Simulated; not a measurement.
# Bands by layer and vacuum level of bilayer T-CdI2, part 2 of 3

Aim: the bands that angle-resolved photoemission would see on bilayer T-CdI2, and the vacuum level.

DFT, PBE, plane-wave PAW, default files, scalar-relativistic (the session's first sound run).

So far, gap on the k-mesh (eV): step 2 (the crystal that the slab is cut from) 2.40.

**4. Bands by layer**

The main run: bands along the zone's path, each state's share in the top and middle regions, the DOS and the planar potential.

Input file input.yaml:

```yaml
crystal:
  lattice:
    - [4.2440000002, 0.0, 0.0]
    - [-2.1220000001, 3.6754118138, 0.0]
    - [0.0, 0.0, 25.2775256]
  atoms:
    - { symbol: I, position: [0.3333333333, 0.6666666667, 0.704456921] }
    - { symbol: Cd, position: [0.0, 0.0, 0.6357287351] }
    - { symbol: I, position: [0.6666666667, 0.3333333333, 0.567174345] }
    - { symbol: I, position: [0.3333333333, 0.6666666667, 0.432825655] }
    - { symbol: Cd, position: [0.0, 0.0, 0.3642712649] }
    - { symbol: I, position: [0.6666666667, 0.3333333333, 0.295543079] }
kpoints:
  mp_grid: { grid: [6, 6, 1] }
scf:
  occupations: { method: fermi_dirac, width: 0.02 }
  n_extra_bands: 13
hamiltonian:
  xc: pbe
  pseudopotentials: { kind: paw }
output:
  forces: true
  write_potential: true
  volumetric_format: []
  efg: { contact_densities: true }
  dos:
    projected: true
    de: 0.05
    e_range: [-30, 12]
    method: { smearing: { sigma: 0.12, scheme: gaussian } }
  eigenstates:
    kpoints:
      - [0.33333333, 0.33333333, 0.0]
      - [0.31666667, 0.31666667, 0.0]
      - [0.3, 0.3, 0.0]
      - [0.28333333, 0.28333333, 0.0]
      - [0.26666667, 0.26666667, 0.0]
      - [0.25, 0.25, 0.0]
      # [... 40 more points ...]
      - [0.36666667, 0.26666667, 0.0]
      - [0.35, 0.3, 0.0]
    e_range: [-8.0, 6.0]
    unfold:
      supercell_matrix: [[1, 0, 0], [0, 1, 0], [0, 0, 1]]
      layers:
        axis: 3
        edges: [0.1373, 0.398548, 0.398648, 0.601351, 0.601451, 0.8627]
```

Run with:

```sh
$ dft run input.yaml --threads 4 --pin off --max-ram 12288MiB --backend cpu --events-out ev --progress --plain --runs-dir out
```

Numbers of over 12 decimals in the logs are rounded to 6 here.

Output:

```text
[...]
Crystal: 6 atoms, lattice volume = 394.290 Å³
Basis set: ecut = 420 eV, 7675 PW (Γ), exchange–correlation on 60×60×360 points (8 copies of the dense FFT grid, shifted against one another)
Bands: 67, of which v1, the nominal top of the filled ones, is band 54 counted from 1 (53 counted from 0)
Symmetry: 12 space group operations
[...]
k-points: 7 of 36
[...]
SCF iter   1: F=—  HF=-46564.014360 eV  |F-HF|=—  |Δ(HF+E_count)|=         —  Δρ=5.75e-4  dr2=1.60e-3  ethr=1.77e-3  ⟨swp⟩=11.7  Hψ=2302  notcnv=0  defer=4
[...]
SCF iter  10: F=-46564.015272 eV  HF=-46564.015272 eV  |F-HF|=1.52e-8  |Δ(HF+E_count)|=   2.03e-8  Δρ=6.06e-7  dr2=1.57e-8  ethr=1.54e-11  ⟨swp⟩=10.7  Hψ=2938  notcnv=0
SCF 1 converged in 10 iterations: F = -46564.015272 eV  dr2 = 1.57e-8
[...]
SCF converged after 10 iterations
an eigenvalue changed by more than its tolerance at an iteration that met the thresholds in force, so the SCF went on 2 times, its first undamped step at iteration 8: the last check found none over its tolerance
Free energy (F): -46564.015272 eV
[...]
Internal energy: -46564.015272 eV  (E = F + TS)
E sigma→0 (E₀):  -46564.015272 eV
Fermi energy:    1.701343 eV
[...]
--- Forces (eV/Å), atoms counted from 1 ---
  atom   1  I      0.00000000    -0.00000000     0.09224535
  atom   2  Cd     0.00000000     0.00000000     0.02901718
  atom   3  I      0.00000000     0.00000000     0.01280494
  atom   4  I      0.00000000    -0.00000000    -0.01280494
  atom   5  Cd    -0.00000000    -0.00000000    -0.02901718
  atom   6  I      0.00000000     0.00000000    -0.09224535
  max |Σ_I F_I| component: 1.39e-17 eV/Å
[...]
atom   1  I  V_zz =    -4.109359   η = 0.0000   by run symmetry: allowed
            electrostatic potential = -8881.782108 V   contact ρ = 1603935.188657 e/Å³
  atom   2  Cd V_zz =    -0.153091   η = 0.0000   by run symmetry: allowed
            electrostatic potential = -7697.453175 V   contact ρ = 1035890.150325 e/Å³
  atom   3  I  V_zz =    -4.073939   η = 0.0000   by run symmetry: allowed
            electrostatic potential = -8881.756311 V   contact ρ = 1603936.632645 e/Å³
  atom   4  I  V_zz =    -4.073939   η = 0.0000   by run symmetry: allowed
            electrostatic potential = -8881.756311 V   contact ρ = 1603936.632645 e/Å³
  atom   5  Cd V_zz =    -0.153091   η = 0.0000   by run symmetry: allowed
            electrostatic potential = -7697.453175 V   contact ρ = 1035890.150325 e/Å³
  atom   6  I  V_zz =    -4.109359   η = 0.0000   by run symmetry: allowed
            electrostatic potential = -8881.782108 V   contact ρ = 1603935.188657 e/Å³
--- Band table (eV; the first three rows and the last of 7) ---
  k-point 0: bands = [... 50 lower, 0.4414, 0.4414, 0.5102, 0.5102, 3.1806, 3.7600, 5.0388, 5.0468, ... 9 higher]
  k-point 1: bands = [... 50 lower, -0.0885, 0.1934, 0.3977, 0.5038, 3.7787, 3.9530, 5.6418, 5.7756, ... 9 higher]
  k-point 2: bands = [... 50 lower, -0.1875, 0.1460, 0.2460, 0.3962, 3.2186, 3.5023, 5.6071, 5.7491, ... 9 higher]
  k-point 6: bands = [... 50 lower, -0.3578, -0.3578, 0.0660, 0.0660, 3.3418, 3.7416, 6.2708, 6.2708, ... 9 higher]
```

It took 14 s on 4 threads of Intel Xeon Platinum 8488C (Sapphire Rapids), shared host; peak memory 1.3 GiB; 54 s of CPU time.

This step gave:

| Item | Value |
| --- | --- |
| free energy | -46564.0153 eV |
| share of occupied states in no projected shell | 0.0092 of the occupied states in the window |

A(k,E), total over k along the path and E. Zero: valence-band maximum.

Ten even steps from '0' (0.0 eV⁻¹) to '9' (10.5 eV⁻¹), each cell a mean:
```
222222322355665433333333344322
222223445332222321000011112222
000000000220002222222222210000
000000000002221000000000000000
000000000000000000000000000000
111222222221111222210000000111
111000000001110000012221222111
000000000000000000000001000000
000000000000000000000000000000
000000000000000000000000000000
000000000012221110000000000000
222233456689998643344444443222
332334434541113565432211122333
012322343111111123233444443210
554334310000000001221111112355
232210000000000000012221222222
000112222222222222221111100000
222110000000000000001222222222
000000000000000000000000000000
000000000000000000000000000000
000000000000000000000000000000
000000000000000000000000000000
```
Columns: k along the path (Å⁻¹) from 0 to 2.34; rows upwards: E (eV) from -6.51 to 6.52.

A(k,E), top over k along the path and E. Zero: valence-band maximum.

Ten even steps from '_' (0.00 eV⁻¹) to '@' (2.96 eV⁻¹), each cell a mean:
```
------==--------::==**##%%##**++--====------======++====----
----------==++++**==----::--------..________......::--------
________________..::::______::----::::::::------::..________
______________________::::::..______________________________
____________________________________________________________
....::::------------::......::------::..______________......
........______________........______..::----::::::----::....
____________________________________________....____________
____________________________________________________________
____________________________________________________________
____________________..::::::......__________________________
::::::--------++****%%@@@@@@%%**==----==============--::::::
--------==++==--++**==......--++##**++==--::::::..::--------
__..::--::::--++==..............::--------======++==--::..__
**++========--..__________________..::::............::==++**
::--::::..____________________________..::::::::::::::----::
........::::------::::::::::::::------::............____....
::::::::..____________________________....::--------::::::::
____________________________________________________________
____________________________________________________________
____________________________________________________________
____________________________________________________________
```
Columns: k along the path (Å⁻¹) from 0 to 2.34; rows upwards: E (eV) from -6.51 to 6.52.

A(k,E), middle over k along the path and E. Zero: valence-band maximum.

Values in eV⁻¹, 12 rows by 16 columns, each cell a mean:
```
0.79 0.78 0.83 1.07 0.90 0.80 0.88 0.86 0.71 0.50 0.52 0.73 0.89 1.05 1.04 0.80
0.05 0.07 0.07 0.08 0.32 0.68 0.65 0.68 0.60 0.53 0.60 0.66 0.68 0.53 0.11 0.05
0.09 0.08 0.12 0.33 0.43 0.26 0.21 0.23 0.33 0.24 0.06 0.04 0.04 0.04 0.05 0.08
0.48 0.48 0.45 0.23 0.15 0.33 0.43 0.38 0.26 0.33 0.49 0.49 0.48 0.51 0.51 0.48
0.03 0.03 0.03 0.03 0.03 0.04 0.05 0.04 0.03 0.03 0.04 0.05 0.07 0.05 0.03 0.03
0.05 0.06 0.08 0.11 0.16 0.34 0.62 0.50 0.36 0.25 0.17 0.13 0.11 0.08 0.06 0.05
1.26 1.23 1.44 1.85 2.31 2.96 2.86 2.93 2.60 2.05 1.66 1.42 1.41 1.40 1.35 1.26
0.95 1.27 1.33 1.46 1.22 0.46 0.34 0.37 0.77 1.22 1.20 1.30 1.30 1.32 1.23 0.95
1.27 1.01 0.79 0.34 0.23 0.23 0.21 0.22 0.23 0.30 0.69 0.73 0.68 0.71 0.91 1.27
0.58 0.58 0.55 0.48 0.37 0.34 0.36 0.35 0.34 0.43 0.53 0.60 0.63 0.63 0.60 0.59
0.03 0.02 0.02 0.02 0.01 0.01 0.01 0.01 0.01 0.02 0.02 0.03 0.03 0.03 0.03 0.03
0.01 0.01 0.01 0.01 0.01 0.01 0.01 0.01 0.01 0.01 0.01 0.01 0.01 0.01 0.01 0.01
```
Columns: k along the path (Å⁻¹) from 0 to 2.34; rows upwards: E (eV) from -6.51 to 6.52.

Peaks of A(k,E) at the labelled points: for each region the eleven nearest the zero at most, each over 6 % of that point's highest, and the highest may be left out; weight and spread sum the levels within three half widths or 0.3 eV, so near peaks share levels. Peaks of the spectral function, the first 40 of 95 rows:

| point | weight on | E (eV) | A (1/eV) | weight near the peak | rms spread of levels (eV) |
| --- | --- | --- | --- | --- | --- |
| K | total | -3.65 | 6.388 | 2 | 0.041 |
| K | total | -2.49 | 8.968 | 4 | 0.135 |
| K | total | -2.21 | 11.63 | 6 | 0.185 |
| K | total | -1.99 | 5.652 | 4 | 0.103 |
| K | total | -0.87 | 8.324 | 2 | 0 |
| K | total | -0.45 | 8.271 | 2 | 0 |
| K | total | 2.83 | 4.157 | 1 | 0 |
| K | total | 3.23 | 4.158 | 1 | 0 |
| K | total | 5.75 | 7.962 | 2 | 0 |
| K | total | 6.45 | 8.025 | 2 | 0 |
| K | top | -3.65 | 2.127 | 0.664 | 0.041 |
| K | top | -2.49 | 2.443 | 1.24 | 0.134 |
| K | top | -2.21 | 3.84 | 1.793 | 0.175 |
| K | top | -1.99 | 1.606 | 1.264 | 0.098 |
| K | top | -0.87 | 2.779 | 0.672 | 0 |
| K | top | -0.45 | 2.348 | 0.564 | 0 |
| K | top | 2.83 | 1.398 | 0.336 | 0 |
| K | top | 3.23 | 1.468 | 0.354 | 0 |
| K | top | 5.75 | 2.824 | 0.709 | 0 |
| K | top | 6.45 | 3.104 | 0.775 | 0 |
| K | middle | -3.67 | 2.17 | 0.671 | 0.041 |
| K | middle | -2.49 | 4.078 | 1.518 | 0.131 |
| K | middle | -2.21 | 3.948 | 2.411 | 0.198 |
| K | middle | -1.99 | 2.439 | 1.47 | 0.107 |
| K | middle | -0.87 | 2.763 | 0.655 | 0 |
| K | middle | -0.45 | 3.571 | 0.872 | 0 |
| K | middle | 2.83 | 1.36 | 0.328 | 0 |
| K | middle | 3.23 | 1.22 | 0.292 | 0 |
| K | middle | 5.75 | 2.306 | 0.581 | 0 |
| K | middle | 6.45 | 1.8 | 0.447 | 0 |
| Γ | total | -3.57 | 4.163 | 1 | 0 |
| Γ | total | -3.17 | 4.165 | 1 | 0 |
| Γ | total | -1.25 | 4.185 | 1 | 0 |
| Γ | total | -0.33 | 14.54 | 7 | 0.154 |
| Γ | total | -0.05 | 14.73 | 6 | 0.122 |
| Γ | total | 2.67 | 4.113 | 1 | 0 |
| Γ | total | 3.25 | 4.124 | 1 | 0 |
| Γ | total | 4.53 | 8.033 | 2 | 0.004 |
| Γ | total | 5.85 | 5.432 | 2 | 0.075 |
| Γ | total | 5.99 | 5.887 | 4 | 0.179 |

The DOS has structure finer than the step of the table below, so its rows give means over 1 eV, whole bins alone (the curve runs from -13.8 to 7.27 eV). Peaks (eV: height): total -11.4: 21.6, -7.4: 60.2, -0.3: 12.6, 7.2: 12.5; I 5p -1.7: 7.50, -1.4: 7.60, -0.6: 11.7, -0.3: 12.2; Cd 4d -7.4: 58.9; I 5s -11.4: 20.6; Cd 5s -11.8: 0.400, -3.6: 3.03, 3.0: 3.17, 3.3: 2.50.

* holds the states left over by the projection beside any projected weight of its own. DOS against E, zero at the valence-band maximum; means over each step; values in states/eV/cell:

| E (eV) | total | I 5p | Cd 4d | I 5s | Cd 5s | Cd 5p* |
| --- | --- | --- | --- | --- | --- | --- |
| -13 | 0 | 0 | 0 | 0 | 0 | 0 |
| -12 | 2.91 | 0.0233 | 0.0358 | 2.66 | 0.191 | 0.00362 |
| -11 | 5.09 | 0.0232 | 0.151 | 4.86 | 0.0464 | 0.00871 |
| -10 | 0 | 0 | 0 | 0 | 0 | 0 |
| -9 | 0 | 0 | 0 | 0 | 0 | 0 |
| -8 | 4.49 | 0.0946 | 4.37 | 0.0185 | 0.00170 | 0.00352 |
| -7 | 15.5 | 0.216 | 15.1 | 0.159 | 0.00773 | 0.00872 |
| -6 | 0 | 0 | 0 | 0 | 0 | 0 |
| -5 | 0 | 0 | 0 | 0 | 0 | 0 |
| -4 | 2.53 | 1.53 | 0.0298 | 0.0694 | 0.887 | 0.0144 |
| -3 | 3.25 | 2.60 | 0.0242 | 0.103 | 0.460 | 0.0682 |
| -2 | 5.27 | 5.00 | 0.0405 | 0.0161 | 0.0317 | 0.177 |
| -1 | 7.99 | 7.66 | 0.107 | 0.0158 | 0.0305 | 0.175 |
| 0 | 4.95 | 4.81 | 0.109 | 0.00137 | 0.00573 | 0.0306 |
| 1 | 0 | 0 | 0 | 0 | 0 | 0 |
| 2 | 0.226 | 0.0787 | 3.1e-4 | 0.00252 | 0.126 | 0.0184 |
| 3 | 3.63 | 1.37 | 0.00253 | 0.0699 | 1.87 | 0.315 |
| 4 | 0.183 | 0.0538 | 7.1e-5 | 0.00571 | 0.0710 | 0.0523 |
| 5 | 2.08 | 0.0533 | 1.4e-4 | 0.00536 | 0.0458 | 1.97 |
| 6 | 6.67 | 0.161 | 7.9e-4 | 0.00543 | 0.0460 | 6.46 |

This run's widths, added to any smearing of the DOS itself: Gaussian 0.35 eV, Lorentzian 0.05 eV plus 0.03 an eV of depth. The intensity by binding energy, zero at the valence-band maximum; values in % of the maximum within 13 eV:

| binding energy (eV) | 21.2 eV | 150 eV | 1253.6 eV | 1486.7 eV | 5950 eV |
| --- | --- | --- | --- | --- | --- |
| -1.0 | 0.740 | 0.245 | 0.139 | 0.153 | 0.470 |
| -0.5 | 2.04 | 0.574 | 0.306 | 0.343 | 1.19 |
| 0.0 | 40.4 | 10.1 | 5.07 | 5.79 | 22.1 |
| 0.5 | 99.4 | 24.7 | 12.3 | 14.1 | 54.4 |
| 1.0 | 63.8 | 16.1 | 7.69 | 8.83 | 34.4 |
| 1.5 | 60.4 | 15.1 | 7.25 | 8.35 | 33.1 |
| 2.0 | 48.7 | 12.1 | 5.95 | 6.84 | 27.0 |
| 2.5 | 34.2 | 8.65 | 4.26 | 4.89 | 19.1 |
| 3.0 | 18.7 | 5.74 | 2.64 | 3.02 | 12.1 |
| 3.5 | 30.1 | 12.5 | 5.07 | 5.81 | 25.0 |
| 4.0 | 9.86 | 4.15 | 1.85 | 2.08 | 8.12 |
| 4.5 | 1.52 | 0.897 | 0.602 | 0.631 | 1.40 |
| 5.0 | 1.03 | 0.850 | 0.694 | 0.708 | 1.10 |
| 5.5 | 1.11 | 1.15 | 1.03 | 1.04 | 1.33 |
| 6.0 | 1.71 | 2.00 | 1.88 | 1.89 | 2.15 |
| 6.5 | 4.09 | 5.03 | 4.90 | 4.91 | 5.18 |
| 7.0 | 27.9 | 34.8 | 34.6 | 34.6 | 35.0 |
| 7.5 | 73.0 | 89.9 | 89.9 | 89.9 | 89.9 |
| 8.0 | 10.8 | 13.4 | 13.3 | 13.3 | 13.6 |
| 8.5 | 2.54 | 3.39 | 3.13 | 3.15 | 3.65 |
| 9.0 | 1.18 | 1.86 | 1.50 | 1.52 | 2.24 |
| 9.5 | 0.690 | 1.56 | 0.986 | 1.02 | 2.14 |
| 10.0 | 0.459 | 1.93 | 0.877 | 0.935 | 2.98 |
| 10.5 | - | 3.88 | 1.27 | 1.41 | 6.46 |
| 11.0 | - | 18.1 | 4.87 | 5.58 | 31.0 |
| 11.5 | - | 43.7 | 11.5 | 13.2 | 76.1 |
| 12.0 | - | 14.0 | 3.73 | 4.31 | 24.8 |
| 12.5 | - | 3.36 | 0.966 | 1.10 | 5.85 |
| 13.0 | - | 1.42 | 0.448 | 0.502 | 2.42 |
| 13.5 | - | 0.814 | 0.279 | 0.309 | 1.36 |

Maxima picked by a test of local sharpness, so broad peaks and shoulders can be missing; peaks within 0.45 eV of a curve's cut are left out. Valence peaks, by row:

| photon energy (eV) | binding energy (eV) | height (% of the maximum within 13 eV) | main shell | its share (%) |
| --- | --- | --- | --- | --- |
| 21.2 | 7.409 | 80.98 | Cd 4d | 95.25 |
| 21.2 | 3.559 | 31.37 | I 5p | 98.64 |
| 21.2 | 2.559 | 34.55 | I 5p | 99.12 |
| 21.2 | 1.659 | 60.35 | I 5p | 99.38 |
| 21.2 | 1.459 | 60.52 | I 5p | 99.4 |
| 21.2 | 0.5088 | 100 | I 5p | 99.18 |
| 150 | 11.41 | 45.68 | I 5s | 96.78 |
| 150 | 7.409 | 100 | Cd 4d | 97.61 |
| 150 | 3.559 | 13 | I 5p | 56.67 |
| 150 | 2.559 | 8.738 | I 5p | 93.51 |
| 150 | 1.659 | 15.03 | I 5p | 95.96 |
| 150 | 1.459 | 15.09 | I 5p | 96.05 |
| 150 | 0.5088 | 24.82 | I 5p | 95.49 |
| 1254 | 11.41 | 11.99 | I 5s | 90.31 |
| 1254 | 7.409 | 100 | Cd 4d | 99.2 |
| 1254 | 3.559 | 5.292 | I 5p | 67.48 |
| 1254 | 0.5088 | 12.42 | I 5p | 91.95 |
| 1487 | 11.41 | 13.83 | I 5s | 91.45 |
| 1487 | 7.409 | 100 | Cd 4d | 99.07 |
| 1487 | 3.559 | 6.064 | I 5p | 68.16 |
| 1487 | 1.509 | 8.359 | I 5p | 95.4 |
| 1487 | 0.5088 | 14.23 | I 5p | 92.92 |
| 5950 | 11.41 | 79.29 | I 5s | 97.68 |
| 5950 | 7.409 | 100 | Cd 4d | 95.36 |
| 5950 | 3.559 | 26.09 | I 5p | 64.2 |
| 5950 | 2.559 | 19.31 | I 5p | 95.87 |
| 5950 | 1.659 | 33.09 | I 5p | 97.36 |
| 5950 | 1.459 | 33.15 | I 5p | 97.35 |
| 5950 | 0.5088 | 54.79 | I 5p | 97.7 |

From the valence-band maximum. Table of planar mean, electrostatic potential by z:

| z (Å) | planar mean, electrostatic potential (eV) |
| --- | --- |
| 0 | 6.26 |
| 1 | 6.26 |
| 2 | 6.26 |
| 3 | 6.26 |
| 4 | 6.26 |
| 5 | 6.23 |
| 6 | 5.58 |
| 7 | 0.0705 |
| 8 | -1.15 |
| 9 | -2.33 |
| 10 | -1.05 |
| 11 | 0.134 |
| 12 | 3.84 |
| 13 | 5.11 |
| 14 | -0.0291 |
| 15 | -1.20 |
| 16 | -2.57 |
| 17 | -1.06 |
| 18 | 0.121 |
| 19 | 4.71 |
| 20 | 6.18 |
| 21 | 6.26 |
| 22 | 6.26 |
| 23 | 6.26 |
| 24 | 6.26 |
| 25 | 6.26 |

The spectra weight each projected shell by its atomic cross section (Dirac–Hartree–Slater) and angular factor, for unpolarised light with the analyser at 90° from the beam. Broadening, on top of any smearing of the DOS itself: a Gaussian of 0.35 eV and a Lorentzian of 0.05 eV plus 0.03 times the binding energy (full widths), Fermi edge at 20 K. Each atom is damped by exp[−depth/(λ cos θ)], θ = 45° from the normal, λ from the universal curve. Curves are cut 10 eV under the photon energy, above any shell that the free atom's threshold puts out of reach, or at the lower edge of the window: 10.4 eV at 21.2 eV, 13.9 eV at 150 eV, 13.9 eV at 1253.6 eV, 13.9 eV at 1486.7 eV and 13.9 eV at 5950 eV. A star in tables and legends marks shells that hold the states left over by the projection (0.9 % of the filled ones), a stand-in for orbitals that the files don't project on. Dipole terms alone, which is rough above 3 keV; no background, satellites or final-state effects.

Share of each shell in the spectrum's area (%), by photon energy:

| shell | 21.2 eV | 150 eV | 1253.6 eV | 1486.7 eV | 5950 eV |
| --- | --- | --- | --- | --- | --- |
| I 5s | 0.0 | 25.9 | 9.8 | 10.9 | 29.4 |
| I 5p | 77.3 | 28.2 | 20.8 | 22.9 | 40.7 |
| Cd 5s | 0.0 | 2.1 | 0.8 | 0.9 | 2.3 |
| Cd 4d | 22.6 | 43.7 | 68.5 | 65.2 | 27.5 |

Regions along c: top from 15.2 to 21.8 Å, middle from 10.1 to 15.2 Å.

States with weight above 0.08 nearest the zero at K of the zone, within the window kept, -3.8 to 6.6 eV (levels that the program groups as degenerate share a row):

| E (eV) | weight, total | weight, top | weight, middle |
| --- | --- | --- | --- |
| -3.70 | 1.00 | 0.32 | 0.37 |
| -3.62 | 1.00 | 0.35 | 0.30 |
| -2.50 | 2.00 | 0.53 | 0.94 |
| -2.22 | 2.00 | 0.71 | 0.58 |
| -2.16 | 1.00 | 0.28 | 0.43 |
| -1.97 | 1.00 | 0.27 | 0.46 |
| -0.87 | 2.00 | 0.67 | 0.66 |
| -0.44 | 2.00 | 0.56 | 0.87 |
| 2.83 | 1.00 | 0.34 | 0.33 |
| 3.23 | 1.00 | 0.35 | 0.29 |

States with weight above 0.08 nearest the zero at Γ of the zone, within the window kept, -3.8 to 6.6 eV (levels that the program groups as degenerate share a row):

| E (eV) | weight, total | weight, top | weight, middle |
| --- | --- | --- | --- |
| -3.57 | 1.00 | 0.31 | 0.37 |
| -3.17 | 1.00 | 0.38 | 0.23 |
| -1.26 | 1.00 | 0.32 | 0.35 |
| -0.53 | 1.00 | 0.30 | 0.39 |
| -0.36 | 2.00 | 0.38 | 1.25 |
| -0.29 | 2.00 | 0.60 | 0.80 |
| -0.07 | 2.00 | 0.73 | 0.54 |
| 0.00 | 2.00 | 0.52 | 0.97 |
| 2.67 | 1.00 | 0.34 | 0.32 |
| 3.25 | 1.00 | 0.36 | 0.28 |

States with weight above 0.08 nearest the zero at M of the zone, within the window kept, -3.8 to 6.6 eV (levels that the program groups as degenerate share a row):

| E (eV) | weight, total | weight, top | weight, middle |
| --- | --- | --- | --- |
| -1.79 | 1.00 | 0.30 | 0.40 |
| -1.41 | 1.00 | 0.26 | 0.49 |
| -1.39 | 1.00 | 0.34 | 0.32 |
| -1.29 | 1.00 | 0.31 | 0.37 |
| -0.59 | 1.00 | 0.30 | 0.40 |
| -0.47 | 1.00 | 0.33 | 0.34 |
| -0.34 | 1.00 | 0.31 | 0.39 |
| -0.18 | 1.00 | 0.26 | 0.48 |
| 2.37 | 1.00 | 0.34 | 0.31 |
| 2.53 | 1.00 | 0.36 | 0.29 |

The largest force component on a free atom is 0.092 eV/Å. The relaxation held a dispersion term that this run leaves out, so the two needn't agree; the term doesn't enter the levels.

(Continued in part 3 of 3.)

[Logs are printed without paths, hosts, clocks, repeated set-up lines and the standing remarks that a program may print on its own settings, such as how far it seeks lower states.]

[Hosts, paths, dates, database ids (printed as entryN), source tags and the programs' standing remarks are cut or masked in the printed files.]

[Maps of the electrostatic potential energy from the program leave out the sawtooth potential of an applied field or a dipole correction, so their vacuum need not be flat; work functions include it.]
